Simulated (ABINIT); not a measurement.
# AlN (P6_3/mmc): a self-consistent loop beyond G0W0, cycle by cycle, part 2 of 3

Wanted: G0W0 and self-consistent gaps of AlN (P6_3/mmc), with the cost of the cycles.

ABINIT 10.8.3; LDA and many-body steps on it, plane waves. Known limits of the many-body steps: not at the basis limit; coarse k mesh.

So far. Step 5 (evGW0, cycle 1): Against G0W0 in ABINIT (3×3×2 mesh, 34 bands, screening to 106.1 eV, Godby-Needs plasmon pole), the gap moves by +0.236 eV. This first cycle still uses the starting levels; it takes the full correction, at all points of the mesh, and its linearised value is 4.400 eV. Step 6 (evGW0, cycle 2): Against the cycle before, the gap moves by −0.047 eV.

## (7) evGW0, cycle 3

Level of this step: evGW0 on LDA, plane waves, norm-conserving pseudopotentials (ABINIT).

run.abi reads:

```
acell 3*1.0 Angstrom
rprim 
  3.312115741816 -0.000000000004 0.000000000000
  -1.656057870905 2.868376372688 0.000000000000
  0.000000000000 0.000000000000 4.187563000000
ntypat 2
znucl 13 7
natom 4
typat 1 1 2 2
xred 
  0.333333333333 0.666666666667 0.750000000000
  0.666666666667 0.333333333333 0.250000000000
  0.333333333333 0.666666666667 0.250000000000
  0.666666666667 0.333333333333 0.750000000000
pp_dirpath "pseudos"
pseudos "Al.upf, N.upf"
ecut 36
ngkpt 3 3 2
nshiftk 1
shiftk 0 0 0
kptopt 1
chksymbreak 0
istwfk *1
occopt 1
irdwfk 1
optdriver 4
nband 34
gwcalctyp 10
ecutsigx 36
symsigma 1
nkptgw 6
kptgw 
  0.0000000000 0.0000000000 0.0000000000
  0.3333333333 0.0000000000 0.0000000000
  0.3333333333 0.3333333333 0.0000000000
  0.0000000000 0.0000000000 0.5000000000
  0.3333333333 0.0000000000 0.5000000000
  0.3333333333 0.3333333333 0.5000000000
bdgw 
  1 20
  1 20
  1 20
  1 20
  1 20
  1 20
ecuteps 3.9
irdscr 1
ppmodel 1
irdqps 1
indata_prefix "in"
outdata_prefix "out"
tmpdata_prefix "tmp"
```

Launch:

```
$ OMP_NUM_THREADS=1 mpirun -n 4 abinit run.abi > log
```

What it wrote:

```text
.Version 10.8.3 of ABINIT. v10.8.2 released Aug 2026.

 Symmetries : space group P6_3/m m c (#194); Bravais hP (primitive hexag.)
[... echo of the input left out ...]
== DATASET  1 ==================================================================
-   mpi_nproc: 4, omp_nthreads: 1 (-1 if OMP is not activated)

--- !DatasetInfo
iteration_state: {dtset: 1, }
dimensions: {natom: 4, nkpt: 6, mband: 34, nsppol: 1, nspinor: 1, nspden: 1, mpw: 2794, }
cutoff_energies: {ecut:  36.0, pawecutdg:  -1.0, }
[...]
.  kptgw no:  4; Maximum DeltaE = (   0.026   0.007) for band index: 17
.  kptgw no:  5; Maximum DeltaE = (  -0.012   0.041) for band index:  1
.  kptgw no:  6; Maximum DeltaE = (  -0.060   0.004) for band index:  1

== END DATASET(S) ==============================================================
================================================================================

 -outvars: echo values of variables after computation  --------
           etotal      0.0000000000E+00
            nband          34
             nkpt           6
          spgroup         194
 [... the other variables as echoed above ...]

 Calculation completed.
```

Run time: 11 s. Hardware: 4 MPI ranks of Arm Neoverse V1, shared host; peak memory 0.74 GiB; 44 s of CPU time.

This step gave:

```
quasiparticle gap on the mesh                         : 4.587 eV
gap of the density functional on the mesh             : 3.298 eV
k of the valence top                                  : 0, 0, 0
k of the conduction bottom                            : 0, 0, 0
least direct quasiparticle gap on the computed points : 4.587 eV
```

Against the cycle before, the gap moves by −0.002 eV.

## (8) Screening, 3×3×2 mesh, 34 bands, screening to 106.1 eV

This step: RPA screening on LDA, plane waves, norm-conserving pseudopotentials.

run.abi reads:

```
acell 3*1.0 Angstrom
rprim 
  3.312115741816 -0.000000000004 0.000000000000
  -1.656057870905 2.868376372688 0.000000000000
  0.000000000000 0.000000000000 4.187563000000
ntypat 2
znucl 13 7
natom 4
typat 1 1 2 2
xred 
  0.333333333333 0.666666666667 0.750000000000
  0.666666666667 0.333333333333 0.250000000000
  0.333333333333 0.666666666667 0.250000000000
  0.666666666667 0.333333333333 0.750000000000
pp_dirpath "pseudos"
pseudos "Al.upf, N.upf"
ecut 36
ngkpt 3 3 2
nshiftk 1
shiftk 0 0 0
kptopt 1
chksymbreak 0
istwfk *1
occopt 1
irdwfk 1
optdriver 3
nband 34
ecuteps 3.9
inclvkb 2
awtr 1
symchi 1
gwcalctyp 10
mbpt_sciss 1.761 eV
nqptdm 1
qptdm 
  0 0 0
indata_prefix "in"
outdata_prefix "out"
tmpdata_prefix "tmp"
```

What it wrote:

```text
.Version 10.8.3 of ABINIT. v10.8.2 released Aug 2026.

 Symmetries : space group P6_3/m m c (#194); Bravais hP (primitive hexag.)
[... echo of the input left out ...]
== DATASET  1 ==================================================================
-   mpi_nproc: 4, omp_nthreads: 1 (-1 if OMP is not activated)

--- !DatasetInfo
iteration_state: {dtset: 1, }
dimensions: {natom: 4, nkpt: 6, mband: 34, nsppol: 1, nspinor: 1, nspden: 1, mpw: 2794, }
cutoff_energies: {ecut:  36.0, pawecutdg:  -1.0, }
electrons: {nelect:   1.60000000E+01, charge:   0.00000000E+00, occopt:   1.00000000E+00, tsmear:   1.00000000E-02, }

 SCREENING: Calculation of the susceptibility and dielectric matrices

 Based on a program developped by R.W. Godby, V. Olevano, G. Onida, and L. Reining.
 Incorporated in ABINIT by V. Olevano, G.-M. Rignanese, and M. Torrent.
.Using double precision arithmetic ; gwpc =  8

[... cell and pseudopotentials left out ...]
--------------------------------------------------------------------------------

 ==== K-mesh for the wavefunctions ====
 Number of points in the irreducible wedge :     6
[... list of points left out ...]
 Together with 24 symmetry operations and time-reversal symmetry
 yields    18 points in the full Brillouin Zone.

 ==== Q-mesh for the screening function ====
 Number of points in the irreducible wedge :     6
[... list of points left out ...]
 Together with 24 symmetry operations and time-reversal symmetry
 yields    18 points in the full Brillouin Zone.

 setmesh: FFT mesh size selected  =    24x   24x   30
          total number of points  =        17280

 vcoul_init : cutoff-mode = AUXILIARY_FUNCTION
 q-points for optical limit:   1
     1)      0.000010    0.000020    0.000030

 Dielectric matrix will be calculated only for some
 selected q points provided by the user through the input variables
 nqptdm and qptdm

- screening: taking advantage of time-reversal symmetry
- Maximum band index for partially occupied states nbvw = 8
- Remaining bands to be divided among processors   nbcw = 26
- Number of bands treated by each node ~6

 rdqps: reading QP wavefunctions of the previous step
        looking for file in_QPS
 file not found, 1st iteration initialized with KS eigenelements

 screening : performing a first self-consistency
 update of the energies in W by a scissor operator
 applying a scissor operator of [eV] :   1.761

 Number of electrons calculated from density =   16.0000; Expected =   16.0000
 average of density, n =  0.059596
 r_s =    1.5882
 omega_plasma =   23.5486 [eV]

 calculating chi0 at frequencies [eV] :
  1    0.000000E+00    0.000000E+00
  2    0.000000E+00    2.354864E+01

--------------------------------------------------------------------------------
  q-point number  1        q = ( 0.000000, 0.000000, 0.000000) [r.l.u.]
--------------------------------------------------------------------------------
[... chi0 elements left out ...]
 For q-point:  0.000010 0.000020 0.000030
  dielectric constant =   4.1824
  dielectric constant without local fields =   4.5115

  Average fulfillment of the sum rule on Im[epsilon] for q-point    1 :     46.73  [%]
[... wings left out ...]
== END DATASET(S) ==============================================================
================================================================================

 -outvars: echo values of variables after computation  --------
           etotal      0.0000000000E+00
            nband          34
             nkpt           6
          spgroup         194
 [... the other variables as echoed above ...]

 Calculation completed.
```

It took 3.2 s on 4 MPI ranks; peak memory 0.4 GiB; 11 s of CPU time.

Numbers from this step:

```yaml
eps_infinity_with_local_fields_on_this_mesh_along_the_program_s_q_direction: 4.182
the_same_without_local_fields: 4.511
plasma_frequency: 23.55 eV
plane_waves_in_the_screening_matrix: 97
```

This screening uses the functional's bands under a rigid shift, the mean opening of the cycle before.

## (9) Screening, 3×3×2 mesh, 34 bands, screening to 106.1 eV

This step: RPA screening on LDA from quasiparticle energies, plane waves, norm-conserving pseudopotentials.

Changes to run.abi since step 8:

```diff
@@ -31,7 +31,11 @@
 symchi 1
+irdqps 1
 gwcalctyp 10
-mbpt_sciss 1.761 eV
-nqptdm 1
+nqptdm 5
 qptdm 
-  0 0 0
+  0.3333333333 0.0000000000 0.0000000000
+  0.3333333333 0.3333333333 0.0000000000
+  0.0000000000 0.0000000000 0.5000000000
+  0.3333333333 0.0000000000 0.5000000000
+  0.3333333333 0.3333333333 0.5000000000
 indata_prefix "in"
```

mrgscr.stdin reads:

```
2
merged
q0_SCR
out_SCR
1
```

Launch:

```
$ OMP_NUM_THREADS=1 mpirun -n 4 abinit run.abi > log; mrgscr < mrgscr.stdin
```

What it wrote:

```text
.Version 10.8.3 of ABINIT. v10.8.2 released Aug 2026.

 Symmetries : space group P6_3/m m c (#194); Bravais hP (primitive hexag.)
[... echo of the input left out ...]
== DATASET  1 ==================================================================
-   mpi_nproc: 4, omp_nthreads: 1 (-1 if OMP is not activated)

--- !DatasetInfo
iteration_state: {dtset: 1, }
dimensions: {natom: 4, nkpt: 6, mband: 34, nsppol: 1, nspinor: 1, nspden: 1, mpw: 2794, }
cutoff_energies: {ecut:  36.0, pawecutdg:  -1.0, }
[...]
q-point number  1        q = ( 0.333333, 0.000000, 0.000000) [r.l.u.]
--------------------------------------------------------------------------------
[... chi0 elements left out ...]
  Average fulfillment of the sum rule on Im[epsilon] for q-point    2 :     67.20  [%]

--------------------------------------------------------------------------------
  q-point number  2        q = ( 0.333333, 0.333333, 0.000000) [r.l.u.]
--------------------------------------------------------------------------------
[... chi0 elements left out ...]
  Average fulfillment of the sum rule on Im[epsilon] for q-point    3 :     60.25  [%]

 [... 3 further q-points ...]
```

It took 3.4 s on 4 MPI ranks; peak memory 0.35 GiB.

Numbers from this step:

```yaml
plasma_frequency: 23.55 eV
plane_waves_in_the_screening_matrix: 97
```

This screening reads the quasiparticle levels of the cycle before.

## (10) evGW, cycle 1

This step: evGW on LDA, plane waves, norm-conserving pseudopotentials.

Changes to run.abi since step 9:

```diff
@@ -25,12 +25,10 @@
 irdwfk 1
-optdriver 3
+optdriver 4
 nband 34
-ecuteps 3.9
-inclvkb 2
-awtr 1
-symchi 1
-irdqps 1
 gwcalctyp 10
-nqptdm 5
-qptdm 
+ecutsigx 36
+symsigma 1
+nkptgw 6
+kptgw 
+  0.0000000000 0.0000000000 0.0000000000
   0.3333333333 0.0000000000 0.0000000000
@@ -40,2 +38,13 @@
   0.3333333333 0.3333333333 0.5000000000
+bdgw 
+  1 20
+  1 20
+  1 20
+  1 20
+  1 20
+  1 20
+ecuteps 3.9
+irdscr 1
+ppmodel 1
+irdqps 1
 indata_prefix "in"
```

Launch:

```
$ OMP_NUM_THREADS=1 mpirun -n 4 abinit run.abi > log
```

What it wrote:

```text
.Version 10.8.3 of ABINIT. v10.8.2 released Aug 2026.

 Symmetries : space group P6_3/m m c (#194); Bravais hP (primitive hexag.)
[... echo of the input left out ...]
== DATASET  1 ==================================================================
-   mpi_nproc: 4, omp_nthreads: 1 (-1 if OMP is not activated)

--- !DatasetInfo
iteration_state: {dtset: 1, }
dimensions: {natom: 4, nkpt: 6, mband: 34, nsppol: 1, nspinor: 1, nspden: 1, mpw: 2794, }
cutoff_energies: {ecut:  36.0, pawecutdg:  -1.0, }
[...]
.  kptgw no:  4; Maximum DeltaE = (  -0.535  -0.027) for band index:  1
.  kptgw no:  5; Maximum DeltaE = (  -0.489   0.007) for band index:  1
.  kptgw no:  6; Maximum DeltaE = (  -0.477   0.009) for band index:  1

== END DATASET(S) ==============================================================
================================================================================

 -outvars: echo values of variables after computation  --------
           etotal      0.0000000000E+00
            nband          34
             nkpt           6
          spgroup         194
 [... the other variables as echoed above ...]

 Calculation completed.
```

Run time: 12 s. Hardware: 4 MPI ranks; peak memory 0.74 GiB.

Numbers from this step:

- quasiparticle gap on the mesh: 4.935 eV
- gap of the density functional on the mesh: 3.298 eV
- k of the valence top: 0, 0, 0
- k of the conduction bottom: 0, 0, 0
- least direct quasiparticle gap on the computed points: 4.935 eV

Against G0W0 in ABINIT (3×3×2 mesh, 34 bands, screening to 106.1 eV, Godby-Needs plasmon pole), the gap moves by +0.535 eV.

## (11) Screening, 3×3×2 mesh, 34 bands, screening to 106.1 eV

This step: RPA screening on LDA, plane waves, norm-conserving pseudopotentials.

run.abi reads:

```
acell 3*1.0 Angstrom
rprim 
  3.312115741816 -0.000000000004 0.000000000000
  -1.656057870905 2.868376372688 0.000000000000
  0.000000000000 0.000000000000 4.187563000000
ntypat 2
znucl 13 7
natom 4
typat 1 1 2 2
xred 
  0.333333333333 0.666666666667 0.750000000000
  0.666666666667 0.333333333333 0.250000000000
  0.333333333333 0.666666666667 0.250000000000
  0.666666666667 0.333333333333 0.750000000000
pp_dirpath "pseudos"
pseudos "Al.upf, N.upf"
ecut 36
ngkpt 3 3 2
nshiftk 1
shiftk 0 0 0
kptopt 1
chksymbreak 0
istwfk *1
occopt 1
irdwfk 1
optdriver 3
nband 34
ecuteps 3.9
inclvkb 2
awtr 1
symchi 1
gwcalctyp 10
mbpt_sciss 2.138 eV
nqptdm 1
qptdm 
  0 0 0
indata_prefix "in"
outdata_prefix "out"
tmpdata_prefix "tmp"
```

What it wrote:

```text
.Version 10.8.3 of ABINIT. v10.8.2 released Aug 2026.

 Symmetries : space group P6_3/m m c (#194); Bravais hP (primitive hexag.)
[... echo of the input left out ...]
== DATASET  1 ==================================================================
-   mpi_nproc: 4, omp_nthreads: 1 (-1 if OMP is not activated)

--- !DatasetInfo
iteration_state: {dtset: 1, }
dimensions: {natom: 4, nkpt: 6, mband: 34, nsppol: 1, nspinor: 1, nspden: 1, mpw: 2794, }
cutoff_energies: {ecut:  36.0, pawecutdg:  -1.0, }
[...]
[... chi0 elements left out ...]
 For q-point:  0.000010 0.000020 0.000030
  dielectric constant =   4.0749
  dielectric constant without local fields =   4.3870

  Average fulfillment of the sum rule on Im[epsilon] for q-point    1 :     47.54  [%]
[... wings left out ...]
== END DATASET(S) ==============================================================
================================================================================

 -outvars: echo values of variables after computation  --------
           etotal      0.0000000000E+00
            nband          34
             nkpt           6
          spgroup         194
 [... the other variables as echoed above ...]

 Calculation completed.
```

The job ended after 3.1 s (4 MPI ranks; peak memory 0.23 GiB; 11 s of CPU time).

Numbers from this step:

| Quantity | Value |
| --- | --- |
| ε∞ with local fields, on this mesh, along the program's q direction | 4.075 |
| the same without local fields | 4.387 |
| plasma frequency | 23.55 eV |
| plane waves in the screening matrix | 97 |

This screening uses the functional's bands under a rigid shift, the mean opening of the cycle before.

## (12) Screening, 3×3×2 mesh, 34 bands, screening to 106.1 eV

This step: RPA screening on LDA from quasiparticle energies, plane waves, norm-conserving pseudopotentials.

Changes to run.abi since step 11:

```diff
@@ -31,7 +31,11 @@
 symchi 1
+irdqps 1
 gwcalctyp 10
-mbpt_sciss 2.138 eV
-nqptdm 1
+nqptdm 5
 qptdm 
-  0 0 0
+  0.3333333333 0.0000000000 0.0000000000
+  0.3333333333 0.3333333333 0.0000000000
+  0.0000000000 0.0000000000 0.5000000000
+  0.3333333333 0.0000000000 0.5000000000
+  0.3333333333 0.3333333333 0.5000000000
 indata_prefix "in"
```

mrgscr.stdin is that of step 9.

Launch:

```
$ OMP_NUM_THREADS=1 mpirun -n 4 abinit run.abi > log; mrgscr < mrgscr.stdin
```

What it wrote:

```text
.Version 10.8.3 of ABINIT. v10.8.2 released Aug 2026.

 Symmetries : space group P6_3/m m c (#194); Bravais hP (primitive hexag.)
[... echo of the input left out ...]
== DATASET  1 ==================================================================
-   mpi_nproc: 4, omp_nthreads: 1 (-1 if OMP is not activated)

--- !DatasetInfo
iteration_state: {dtset: 1, }
dimensions: {natom: 4, nkpt: 6, mband: 34, nsppol: 1, nspinor: 1, nspden: 1, mpw: 2794, }
cutoff_energies: {ecut:  36.0, pawecutdg:  -1.0, }
[...]
q-point number  1        q = ( 0.333333, 0.000000, 0.000000) [r.l.u.]
--------------------------------------------------------------------------------
[... chi0 elements left out ...]
  Average fulfillment of the sum rule on Im[epsilon] for q-point    2 :     68.97  [%]

--------------------------------------------------------------------------------
  q-point number  2        q = ( 0.333333, 0.333333, 0.000000) [r.l.u.]
--------------------------------------------------------------------------------
[... chi0 elements left out ...]
  Average fulfillment of the sum rule on Im[epsilon] for q-point    3 :     61.68  [%]

 [... 3 further q-points ...]
```

Run time: 3.3 s. Hardware: 4 MPI ranks; peak memory 0.35 GiB.

This step gave:

```yaml
plasma_frequency: 23.55 eV
plane_waves_in_the_screening_matrix: 97
```

This screening reads the quasiparticle levels of the cycle before.

## (13) evGW, cycle 2

This step: evGW on LDA, plane waves, norm-conserving pseudopotentials.

Changes to run.abi since step 12:

```diff
@@ -25,12 +25,10 @@
 irdwfk 1
-optdriver 3
+optdriver 4
 nband 34
-ecuteps 3.9
-inclvkb 2
-awtr 1
-symchi 1
-irdqps 1
 gwcalctyp 10
-nqptdm 5
-qptdm 
+ecutsigx 36
+symsigma 1
+nkptgw 6
+kptgw 
+  0.0000000000 0.0000000000 0.0000000000
   0.3333333333 0.0000000000 0.0000000000
@@ -40,2 +38,13 @@
   0.3333333333 0.3333333333 0.5000000000
+bdgw 
+  1 20
+  1 20
+  1 20
+  1 20
+  1 20
+  1 20
+ecuteps 3.9
+irdscr 1
+ppmodel 1
+irdqps 1
 indata_prefix "in"
```

Launch:

```
$ OMP_NUM_THREADS=1 mpirun -n 4 abinit run.abi > log
```

What it wrote:

```text
.Version 10.8.3 of ABINIT. v10.8.2 released Aug 2026.

 Symmetries : space group P6_3/m m c (#194); Bravais hP (primitive hexag.)
[... echo of the input left out ...]
== DATASET  1 ==================================================================
-   mpi_nproc: 4, omp_nthreads: 1 (-1 if OMP is not activated)

--- !DatasetInfo
iteration_state: {dtset: 1, }
dimensions: {natom: 4, nkpt: 6, mband: 34, nsppol: 1, nspinor: 1, nspden: 1, mpw: 2794, }
cutoff_energies: {ecut:  36.0, pawecutdg:  -1.0, }
[...]
.  kptgw no:  4; Maximum DeltaE = (  -0.051  -0.000) for band index:  3
.  kptgw no:  5; Maximum DeltaE = (  -0.048   0.014) for band index:  1
.  kptgw no:  6; Maximum DeltaE = (   0.048  -0.000) for band index: 15

== END DATASET(S) ==============================================================
================================================================================

 -outvars: echo values of variables after computation  --------
           etotal      0.0000000000E+00
            nband          34
             nkpt           6
          spgroup         194
 [... the other variables as echoed above ...]

 Calculation completed.
```

Run time: 11 s. Hardware: 4 MPI ranks; peak memory 0.74 GiB.

Numbers from this step:

```
quasiparticle gap on the mesh                         : 4.987 eV
gap of the density functional on the mesh             : 3.298 eV
k of the valence top                                  : 0, 0, 0
k of the conduction bottom                            : 0, 0, 0
least direct quasiparticle gap on the computed points : 4.987 eV
```

Against the cycle before, the gap moves by +0.052 eV.

## (14) Screening, 3×3×2 mesh, 34 bands, screening to 106.1 eV

This step: RPA screening on LDA, plane waves, norm-conserving pseudopotentials.

run.abi reads:

```
acell 3*1.0 Angstrom
rprim 
  3.312115741816 -0.000000000004 0.000000000000
  -1.656057870905 2.868376372688 0.000000000000
  0.000000000000 0.000000000000 4.187563000000
ntypat 2
znucl 13 7
natom 4
typat 1 1 2 2
xred 
  0.333333333333 0.666666666667 0.750000000000
  0.666666666667 0.333333333333 0.250000000000
  0.333333333333 0.666666666667 0.250000000000
  0.666666666667 0.333333333333 0.750000000000
pp_dirpath "pseudos"
pseudos "Al.upf, N.upf"
ecut 36
ngkpt 3 3 2
nshiftk 1
shiftk 0 0 0
kptopt 1
chksymbreak 0
istwfk *1
occopt 1
irdwfk 1
optdriver 3
nband 34
ecuteps 3.9
inclvkb 2
awtr 1
symchi 1
gwcalctyp 10
mbpt_sciss 2.195 eV
nqptdm 1
qptdm 
  0 0 0
indata_prefix "in"
outdata_prefix "out"
tmpdata_prefix "tmp"
```

What it wrote:

```text
.Version 10.8.3 of ABINIT. v10.8.2 released Aug 2026.

 Symmetries : space group P6_3/m m c (#194); Bravais hP (primitive hexag.)
[... echo of the input left out ...]
== DATASET  1 ==================================================================
-   mpi_nproc: 4, omp_nthreads: 1 (-1 if OMP is not activated)

--- !DatasetInfo
iteration_state: {dtset: 1, }
dimensions: {natom: 4, nkpt: 6, mband: 34, nsppol: 1, nspinor: 1, nspden: 1, mpw: 2794, }
cutoff_energies: {ecut:  36.0, pawecutdg:  -1.0, }
[...]
[... chi0 elements left out ...]
 For q-point:  0.000010 0.000020 0.000030
  dielectric constant =   4.0594
  dielectric constant without local fields =   4.3690

  Average fulfillment of the sum rule on Im[epsilon] for q-point    1 :     47.66  [%]
[... wings left out ...]
== END DATASET(S) ==============================================================
================================================================================

 -outvars: echo values of variables after computation  --------
           etotal      0.0000000000E+00
            nband          34
             nkpt           6
          spgroup         194
 [... the other variables as echoed above ...]

 Calculation completed.
```

Elapsed: 2.9 s, on 4 MPI ranks; peak memory 0.11 GiB; 11 s of CPU time.

Numbers from this step:

```yaml
eps_infinity_with_local_fields_on_this_mesh_along_the_program_s_q_direction: 4.059
the_same_without_local_fields: 4.369
plasma_frequency: 23.55 eV
plane_waves_in_the_screening_matrix: 97
```

This screening uses the functional's bands under a rigid shift, the mean opening of the cycle before.

[end of part 2 of 3]

[Paths, hosts, dates, memory and timing lines, banners, echoed tables and standing remarks are left out of the program output.]

[Logs are printed without paths, hosts, clocks, repeated set-up lines and the standing remarks that a program may print on its own settings, such as how far it seeks lower states.]

[Runs of the session that timed out or met a known fault of the program may be left out.]

[Hosts, paths, dates, database ids (printed as entryN), source tags and the programs' standing remarks are cut or masked in the printed files.]

[G0W0 gaps are taken among the corrected bands and points alone; a level outside them can change the order at an edge.]

[Where the unnamed code stands beside ABINIT at settings called matched, ABINIT's density can come from a denser mesh and the files from another edition; pairs whose starting gaps differed by over 0.03 eV were left out, so agreement reads better than it is.]
